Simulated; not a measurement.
## CoCuTe4: anisotropy, cost against accuracy

Wanted: the easy axis, the anisotropy energy and the orbital moments of CoCuTe4, with the cost of each level.

Main program and level: unnamed code; PBE with U = 3.5 eV on Co d and U = 6 eV on Cu d (ortho-atomic projectors), PAW set soft_1.

## 1. The starting structure

Symmetry: P2/m, No. 10, monoclinic system. Conventional cell: a = 5.531 Å, b = 3.986 Å, c = 7.469 Å, α = 90.00°, β = 91.10°, γ = 90.00°. Co has 6 Te at 2.72 to 2.74 Å nearest. Nearest to Te lie 2 Cu at 2.66 Å and 1 Co at 2.72 Å. Nearest to Te lie 2 Co at 2.74 Å and 1 Te at 2.81 Å and 1 Cu at 3.28 Å. Nearest to Cu lie 6 Te at 2.66 to 3.28 Å. Invented: CrTe4Au (P2/m) with Co for Cr, Cu for Au. Farther neighbours and most contacts between anions are not listed.

The cell was made by swapping elements in a known structure type, so the compound is hypothetical in this form.

The cell of this run holds 6 atoms, 2 of them with a starting moment; values «a cell» refer to the cell of the run in question.

## 2. Starting state

The work starts on two spin channels, which tell the size of the moments.

input.yaml

```yaml
crystal:
  lattice:
    - [5.531186, 0.0, 0.0]
    - [0.0, 3.986355, 0.0]
    - [-0.142896, 0.0, 7.468106]
  atoms:
    - { symbol: Co, position: [0.0, 0.5, 0.5], spin: 3.0 }
    - { symbol: Te, position: [0.78514469, 0.5, 0.16999537] }
    - { symbol: Te, position: [0.70268527, 0.0, 0.61605974] }
    - { symbol: Te, position: [0.21485531, 0.5, 0.83000463] }
    - { symbol: Te, position: [0.29731473, 0.0, 0.38394026] }
    - { symbol: Cu, position: [0.0, 0.0, 0.0], spin: 1.0 }
magnetization:
  spin_polarized: true
kpoints:
  mp_grid: { grid: [3, 4, 2] }
hamiltonian:
  xc: pbe
  hubbard:
    projectors: ortho-atomic
    sites:
      - { species: Co, l: d, u_eff: 3.5 }
      - { species: Cu, l: d, u_eff: 6.0 }
  pseudopotentials: { kind: paw, paw: { folder: soft_1 } }
scf:
  occupations: { method: fermi_dirac, width: 0.05 }
  max_iter: 120
  convergence: { dr2_threshold: 1.0e-08 }
```

Launch:

```bash
$ dft run input.yaml --threads 4 --pin off --max-ram 8192MiB --backend cpu --events-out ev --progress --plain --runs-dir out
```

Numbers of over 12 decimals in the logs are rounded to 6 here.

The log of the run:

```text
Engine: dft, aarch64-unknown-linux-gnu
Pseudopotentials: kind: paw
Pseudopotential: Co, paw, valence charge 17, recommended cutoff 420 eV (normal), soft_1/Co.paw
Pseudopotential: Te, paw, valence charge 16, recommended cutoff 420 eV (normal), soft_1/Te.paw
Pseudopotential: Cu, paw, valence charge 19, recommended cutoff 420 eV (normal), soft_1/Cu.paw
Functional definition: PBE
  parameter kappa = 0.804
  parameter beta = 0.066725
  exchange = pbe_x(kappa = kappa, mu = beta*pi^2/3)
  correlation = pbe_c(beta = beta)
Crystal: 6 atoms, lattice volume = 164.666 Å³
Basis set: ecut = 420 eV, 3231 PW (Γ)
Bands: 63, of which v1, the nominal top of the filled ones, is band 50 counted from 1 (49 counted from 0)
Symmetry: 4 space group operations
Space group: P2/m (ITA 10), of the structure as read, at distance tolerance 5.5e-5 Å
Magnetic group: BNS 10.42 (UNI 49), of the structure as read, at distance tolerance 5.5e-5 Å
k-points: 12 of 24
Non-local potential: Co, projectors of the file, l = 0: 3, l = 1: 2, l = 2: 3, l = 3: 1
Non-local potential: Te, projectors of the file, l = 0: 2, l = 1: 2, l = 2: 2, l = 3: 1
Non-local potential: Cu, projectors of the file, l = 0: 3, l = 1: 2, l = 2: 3, l = 3: 1
PAW form: soft (Blöchl's): semilocal exchange-correlation on the pseudo side does not see the compensation charge
PAW one-centre angular grid: Co, 590 points (default); XC on 64 Gauss nodes
PAW one-centre angular grid: Te, 590 points (default); XC on 64 Gauss nodes
PAW one-centre angular grid: Cu, 590 points (default); XC on 64 Gauss nodes
Initial density: superposition of atomic densities (chi_scale 0.1, normalization cell)
Starting moments: Σ|m| = 4 μB on 2 of 6 sites
Initial wavefunctions: pseudopotential atomic-orbital guess
Functional: x = pbe(κ = 0.804, μ = 0.219515), c = pbe(β = 0.066725)
SCF iter   1: F=—  HF=-39670.168991 eV  |F-HF|=—  |Δ(HF+E_count)|=         —  Δρ=1.43e-1 (↑6.06e-2 ↓1.43e-1)  dr2=4.21e1  dr2_m=9.39e0  M=0.689 μB ∫|m|=1.218 μB  β_m=0.30  ethr=3.10e-3  ⟨swp⟩=8.1  Hψ=6460  notcnv=0  defer=23
preconditioner: auto → Kerker (q_TF=auto, 2.511 Å⁻¹)  [metal: Δε(μ)=0.082 eV  Ē_g=9.154 eV  σ=0.050 eV  W_gap=0.35  n_scr=42 (ndim 8)  ℏωp=19.2 eV  f_vac=0.040  D(μ)=2.46/eV (n_scr^D=10)]
spin=Collinear: Kerker preconditioning applied to the charge; magnetization (m = ρ↑ − ρ↓) channel mixes plain (no charge-response kernel on spin).
SCF iter   2: F=—  HF=-39670.088302 eV  |F-HF|=—  |Δ(HF+E_count)|=   8.07e-2  Δρ=1.07e-1 (↑4.90e-2 ↓1.07e-1)  dr2=2.86e1  dr2_m=2.54e0  M=3.015 μB ∫|m|=3.503 μB  β_m=0.30  ethr=3.10e-3  ⟨swp⟩=3.6  Hψ=3417  notcnv=0  defer=134
SCF iter   3: F=—  HF=-39668.546130 eV  |F-HF|=—  |Δ(HF+E_count)|=    1.54e0  Δρ=6.96e-2 (↑2.76e-2 ↓6.96e-2)  dr2=8.17e0  dr2_m=3.03e0  M=0.820 μB ∫|m|=1.793 μB  β_m=0.30  ethr=3.10e-3  ⟨swp⟩=2.9  Hψ=3178  notcnv=0  defer=125
SCF iter   4: F=—  HF=-39668.704008 eV  |F-HF|=—  |Δ(HF+E_count)|=   1.58e-1  Δρ=4.52e-2 (↑2.25e-2 ↓4.52e-2)  dr2=4.00e0  dr2_m=1.41e0  M=0.762 μB ∫|m|=1.885 μB  β_m=0.30  ethr=3.10e-3  ⟨swp⟩=2.0  Hψ=1874  notcnv=0  defer=131
SCF iter   5: F=—  HF=-39670.246247 eV  |F-HF|=—  |Δ(HF+E_count)|=    1.54e0  Δρ=1.24e-1 (↑3.30e-2 ↓1.24e-1)  dr2=4.48e1  dr2_m=3.34e0  M=2.942 μB ∫|m|=3.661 μB  β_m=0.30  ethr=3.10e-3  ⟨swp⟩=3.5  Hψ=2051  notcnv=0  defer=131
SCF iter   6: F=—  HF=-39668.573458 eV  |F-HF|=—  |Δ(HF+E_count)|=    1.67e0  Δρ=3.11e-2 (↑1.62e-2 ↓3.11e-2)  dr2=3.41e0  dr2_m=2.05e-1  M=1.909 μB ∫|m|=2.872 μB  β_m=0.30  ethr=3.10e-3  ⟨swp⟩=2.9  Hψ=2149  notcnv=0  defer=123
SCF iter   7: F=—  HF=-39668.660995 eV  |F-HF|=—  |Δ(HF+E_count)|=   8.75e-2  Δρ=2.14e-2 (↑1.35e-2 ↓2.14e-2)  dr2=1.70e0  dr2_m=1.13e-1  M=1.861 μB ∫|m|=2.776 μB  β_m=0.30  ethr=3.10e-3  ⟨swp⟩=1.4  Hψ=1667  notcnv=0  defer=123
Mixer restart at iter 7: flushing history
spin-set hold released at iteration 7 (site moments contracting): the magnetisation degrees of freedom join the quasi-Newton model from the next iteration; the mixer history was flushed
SCF iter   8: F=—  HF=-39668.804911 eV  |F-HF|=—  |Δ(HF+E_count)|=   1.44e-1  Δρ=2.91e-2 (↑6.09e-3 ↓2.91e-2)  dr2=9.05e-1  dr2_m=3.89e-1  M=1.328 μB ∫|m|=2.323 μB  β_m=0.27  ethr=1.70e-3  ⟨swp⟩=2.1  Hψ=1908  notcnv=0  defer=124
SCF iter   9: F=—  HF=-39668.803552 eV  |F-HF|=—  |Δ(HF+E_count)|=   1.36e-3  Δρ=1.09e-2 (↑8.22e-3 ↓1.09e-2)  dr2=3.57e-1  dr2_m=5.64e-2  M=1.716 μB ∫|m|=2.610 μB  β_m=0.07  ethr=9.05e-4  ⟨swp⟩=2.2  Hψ=2107  notcnv=0  defer=126
[...]
SCF 1 converged in 74 iterations: F = -39669.115475 eV  dr2 = 4.48e-9
  greatest PAW one-centre occupation: 1.002 electrons in one spin orbital (limit 2), on the Co atom at site 0 (counted from 0), in its partial waves of l = 1
Initial density: read from a saved state, or passed on in memory by an earlier SCF of this step, an earlier step, the calling program or the single point that the run made first
Starting moments: Σ|m| = 4 μB on 2 of 6 sites; this step starts from the density that it was given
[...]
preconditioner: auto → Kerker (q_TF=auto, 2.511 Å⁻¹)  [metal: Δε(μ)=0.017 eV  Ē_g=9.332 eV  σ=0.050 eV  W_gap=0.09  n_scr=42 (ndim 8)  ℏωp=19.2 eV  f_vac=0.051  D(μ)=4.55/eV (n_scr^D=32)]
[...]
SCF 3 converged in 9 iterations: F = -39669.115475 eV  dr2 = 3.92e-10
[...]
preconditioner: auto → Kerker (q_TF=auto, 2.511 Å⁻¹)  [metal: Δε(μ)=0.041 eV  Ē_g=9.340 eV  σ=0.050 eV  W_gap=0.20  n_scr=42 (ndim 8)  ℏωp=19.2 eV  f_vac=0.051  D(μ)=2.76/eV (n_scr^D=12)]
spin=Collinear: Kerker preconditioning applied to the charge; magnetization (m = ρ↑ − ρ↓) channel mixes plain (no charge-response kernel on spin).
[...]
SCF iter   8: F=-39669.168779 eV  HF=-39669.168779 eV  |F-HF|=5.02e-10  |Δ(HF+E_count)|=    0.00e0  Δρ=3.66e-7 (↑3.66e-7 ↓3.30e-7)  dr2=4.29e-10  dr2_m=2.29e-11  M=0.377 μB ∫|m|=2.378 μB  ethr=1.00e-12  ⟨swp⟩=1.9  Hψ=4814  notcnv=0
SCF 4 converged in 8 iterations: F = -39669.168779 eV  dr2 = 4.29e-10
iter 1 solved again at ethr=5.35e-7 eV; its pass at ethr=3.10e-3 eV (dr2=5.35e-4 eV) is discarded
SCF iter   1: F=—  HF=-39669.168772 eV  |F-HF|=—  |Δ(HF+E_count)|=         —  Δρ=5.05e-7 (↑4.73e-7 ↓5.05e-7)  dr2=7.67e-10  dr2_m=5.27e-11  M=0.377 μB ∫|m|=2.378 μB  β_m=0.30  ethr=5.35e-7  ⟨swp⟩=3.5  Hψ=10665  notcnv=0
eigensolver tolerance schedule: the retry pair's looser diagonalisation over-reported the residual by 697969.06 of it (diagonalisation noise at an unbounded share of the residual, at the tolerance the schedule requests for it); recorded, not acted on — ethr = c·dr2/N_el stays at c = 1.0e-1
preconditioner: auto → Kerker (q_TF=auto, 2.511 Å⁻¹)  [metal: Δε(μ)=0.011 eV  Ē_g=9.240 eV  σ=0.050 eV  W_gap=0.06  n_scr=42 (ndim 8)  ℏωp=19.2 eV  f_vac=0.051  D(μ)=3.34/eV (n_scr^D=16)]
spin=Collinear: Kerker preconditioning applied to the charge; magnetization (m = ρ↑ − ρ↓) channel mixes plain (no charge-response kernel on spin).
SCF iter   2: F=—  HF=-39669.168779 eV  |F-HF|=—  |Δ(HF+E_count)|=   6.74e-6  Δρ=3.42e-7 (↑3.42e-7 ↓2.43e-7)  dr2=3.39e-10  dr2_m=1.87e-11  M=0.377 μB ∫|m|=2.378 μB  β_m=0.29  ethr=1.00e-12  ⟨swp⟩=10.4  Hψ=7809  notcnv=0
SCF iter   3: F=-39669.168779 eV  HF=-39669.168779 eV  |F-HF|=8.73e-11  |Δ(HF+E_count)|=  2.91e-11  Δρ=1.55e-7 (↑1.39e-7 ↓1.55e-7)  dr2=1.50e-10  dr2_m=1.03e-11  M=0.377 μB ∫|m|=2.378 μB  ethr=1.00e-12  ⟨swp⟩=1.0  Hψ=3188  notcnv=0
SCF 5 converged in 3 iterations: F = -39669.168779 eV  dr2 = 1.50e-10
the run went on to a lower state: an SCF from another whole filling of 1 corrected shell (3 electrons), with the run's symmetry operations kept, reached one 0.0533 eV below the state on which the run stood (F = -39669.115475 eV). Another filling can lie lower. Whole fillings of corrected shells: 3 of 3 tried, 0 with no close
Initial wavefunctions: those read from a saved state, or passed on in memory by an earlier step or the calling program
iter 1 solved again at ethr=1.00e-12 eV; its pass at ethr=1.00e-6 eV (dr2=1.50e-10 eV) is discarded
SCF iter   1: F=—  HF=-39669.168779 eV  |F-HF|=—  |Δ(HF+E_count)|=         —  Δρ=1.56e-7 (↑1.39e-7 ↓1.56e-7)  dr2=1.50e-10  dr2_m=1.04e-11  M=0.377 μB ∫|m|=2.378 μB  ethr=1.00e-12  ⟨swp⟩=1.0  Hψ=7239  notcnv=0
spin=Collinear: Kerker preconditioning applied to the charge; magnetization (m = ρ↑ − ρ↓) channel mixes plain (no charge-response kernel on spin).
SCF iter   2: F=—  HF=-39669.166733 eV  |F-HF|=—  |Δ(HF+E_count)|=   2.05e-3  Δρ=1.70e-3 (↑1.70e-3 ↓1.64e-3)  dr2=1.99e-2  dr2_m=4.73e-5  M=0.384 μB ∫|m|=2.374 μB  ethr=1.00e-6  ⟨swp⟩=1.1  Hψ=6400  notcnv=0
SCF iter   3: F=—  HF=-39669.168762 eV  |F-HF|=—  |Δ(HF+E_count)|=   2.03e-3  Δρ=5.37e-5 (↑3.00e-5 ↓5.37e-5)  dr2=2.79e-5  dr2_m=5.23e-7  M=0.378 μB ∫|m|=2.379 μB  ethr=1.00e-6  ⟨swp⟩=1.0  Hψ=3658  notcnv=0
SCF iter   4: F=—  HF=-39669.168779 eV  |F-HF|=—  |Δ(HF+E_count)|=   1.65e-5  Δρ=2.07e-6 (↑1.11e-6 ↓2.07e-6)  dr2=2.12e-8  dr2_m=8.15e-10  M=0.377 μB ∫|m|=2.378 μB  ethr=3.28e-8  ⟨swp⟩=1.0  Hψ=3640  notcnv=0
an SCF along what the orbitals of the run's state read of its open shells (or to have them read: on a GPU, or by another smearing), with 2 of the crystal's symmetry operations given up (14 k-points in place of 12), reached no lower state that the run goes on to. This is no proof of a minimum
SCF converged after 3 iterations
Stability not told: the lowest value that the SCF's own minimisation read on its close, 1.4e-1 (residual 2.7e-3), is positive but too near zero to vouch for directions that it does not look along: no lower mode is shown, and none is ruled out
Magnetization: 0.3775 μB (50.1887 up, 49.8113 down)
Absolute magnetization: 2.3777 μB (∫|ρ↑−ρ↓|, with the PAW one-centre terms)
Spin contamination: 0.7649 ħ² per cell (⟨S²⟩ above its minimum at these occupations)
Per-site moments (μB) at R_I (Å): [(1.364542, 1.120320), (-0.087329, 1.095662), (-0.169618, 1.128413), (-0.087329, 1.095662), (-0.169618, 1.128413), (-0.012076, 1.095662)]
Free energy (F): -39669.168779 eV
Harris-Foulkes:  -39669.168779 eV  (|F-HF|=8.73e-11)
Internal energy: -39669.142450 eV  (E = F + TS)
E sigma→0 (E₀):  -39669.155614 eV
Entropy (-TS):   -0.026329 eV (-4.388 meV/atom)
Fermi energy:    8.944793 eV
--- Per-component energies (eV) ---
  E_band       = -1933.920029
  E_kinetic    = 1236.968366
  E_local      = -16882.827304  (includes V_loc(G=0)·N_el)
  E_nonlocal   = 1602.591614
  E_hartree    = 7828.224912
  E_xc         = -645.549483
  E_vxc        = -607.867045  (∫ρ·V_xc dr)
  E_hubbard    = 1.834190  (on-site DFT+U / exact-exchange correction)
  E_vhub       = -39.690485  (the Hubbard potential's part of the band-sum identity)
  E_paw        = -22082.525853  (= ΣΔE_a)
  E_vpaw       = -2899.546339  (= ΣTr[D̂ρ^β])
  E_aug_tail   = 0.001320  (compensation charges beyond the density's cutoff)
  E_ewald      = -10727.860212
  E_smearing   = -0.026329  (= −TS)
  E_closure    = -0.000000  (closes the sum)
  Σ components = -39669.168779   (vs F -39669.168779, Δ=0.00e0)
--- Band table (eV; the first three rows and the last of 24) ---
  k-point 0 ↑: bands = [... 46 lower, 7.1308, 7.4689, 8.9409, 9.5884, 9.6974, 9.9027, 10.8906, 11.5178, ... 9 higher]
  k-point 1 ↑: bands = [... 46 lower, 7.5755, 7.7083, 8.2294, 8.5056, 9.3665, 10.3802, 10.8121, 10.8219, ... 9 higher]
  k-point 2 ↑: bands = [... 46 lower, 7.2768, 7.4898, 7.7505, 7.7518, 8.8786, 9.4633, 10.1517, 11.0871, ... 9 higher]
  k-point 11 ↓: bands = [... 46 lower, 7.4595, 7.8286, 8.3037, 8.3212, 9.5827, 10.2803, 11.6599, 11.9515, ... 9 higher]
Occupation matrices written to <dir>
```

The job ended after 3.2 min (4 threads of Arm Neoverse V1, shared host; peak memory 1.2 GiB; 12 min of CPU time).

The column dr2 measures how far the density is from self-consistency, as an energy; F and HF (Harris–Foulkes) agree once it is small.

Spin moment in the atom's sphere by atom:

| atom | spin moment in the atom's sphere (μB) |
| --- | --- |
| Co1 | 1.36 |
| Te2 | -0.09 |
| Te3 | -0.17 |
| Te4 | -0.09 |
| Te5 | -0.17 |
| Cu6 | -0.01 |

Tables count atoms from 1; parts of the log count from 0.

The run ends ferromagnetic on the main sites, with smaller opposed moments on others, with a net moment of 0.377 μB a cell. With one Co atom carrying the moment, parallel order of its images is forced by the cell, not found.

## 3. The same state on a denser mesh

Levels at the Fermi energy are partly filled, so moments and energy differences can hang on the k-mesh, and the state is solved again on a denser one.

input.yaml, the sections that differ from step 2:

```yaml
crystal:
  lattice:
    - [5.531186, 0.0, 0.0]
    - [0.0, 3.986355, 0.0]
    - [-0.142896, 0.0, 7.468106]
  atoms:
    - { symbol: Co, position: [0.0, 0.5, 0.5], spin: 1.36 }
    - { symbol: Te, position: [0.78514469, 0.5, 0.16999537] }
    - { symbol: Te, position: [0.70268527, 0.0, 0.61605974] }
    - { symbol: Te, position: [0.21485531, 0.5, 0.83000463] }
    - { symbol: Te, position: [0.29731473, 0.0, 0.38394026] }
    - { symbol: Cu, position: [0.0, 0.0, 0.0] }
kpoints:
  mp_grid: { grid: [7, 10, 5] }
basis:
  ecutwfc: 420.0
checkpoint:
  read: start
  write: ck
  compress: false
  write_wavefunctions: false
  write_every: 100000
# magnetization, hamiltonian, scf: as in step 2
```

The log of the run:

```text
[...]
Per-site moments (μB) at R_I (Å): [(1.379327, 1.120320), (-0.067438, 1.095662), (-0.154040, 1.128413), (-0.067438, 1.095662), (-0.154040, 1.128413), (-0.00359048, 1.095662)]
Free energy (F): -39669.152107 eV
[...]
Internal energy: -39669.127619 eV  (E = F + TS)
E sigma→0 (E₀):  -39669.139863 eV
Entropy (-TS):   -0.024488 eV (-4.081 meV/atom)
Fermi energy:    9.007823 eV
[...]
Occupation matrices written to <dir>
[key lines of the parts left out:]
SCF converged after 15 iterations
Magnetization: 0.5452 μB (50.2726 up, 49.7274 down)
```

Wall time 90 s (4 threads); peak memory 2.6 GiB.

Spin moment in the atom's sphere by atom:

```
atom  spin moment in the atom's sphere (μB)
 Co1                                   1.38
 Te2                                  -0.07
 Te3                                  -0.15
 Te4                                  -0.07
 Te5                                  -0.15
 Cu6                                   0.00
```

The run ends ferromagnetic on the main sites, with smaller opposed moments on others, with a net moment of 0.545 μB a cell, against 0.377 μB on the first mesh.

(Part 1 of 2 ends here.)

[Logs and program files are shortened in this print: banners, set-up blocks, solver, clock and traceback lines can be left out without a mark of their own.]

[Logs are printed without paths, hosts, clocks, repeated set-up lines and the standing remarks that a program may print on its own settings, such as how far it seeks lower states.]

[Hosts, paths, dates, database ids (printed as entryN), source tags and the programs' standing remarks are cut or masked in the printed files.]
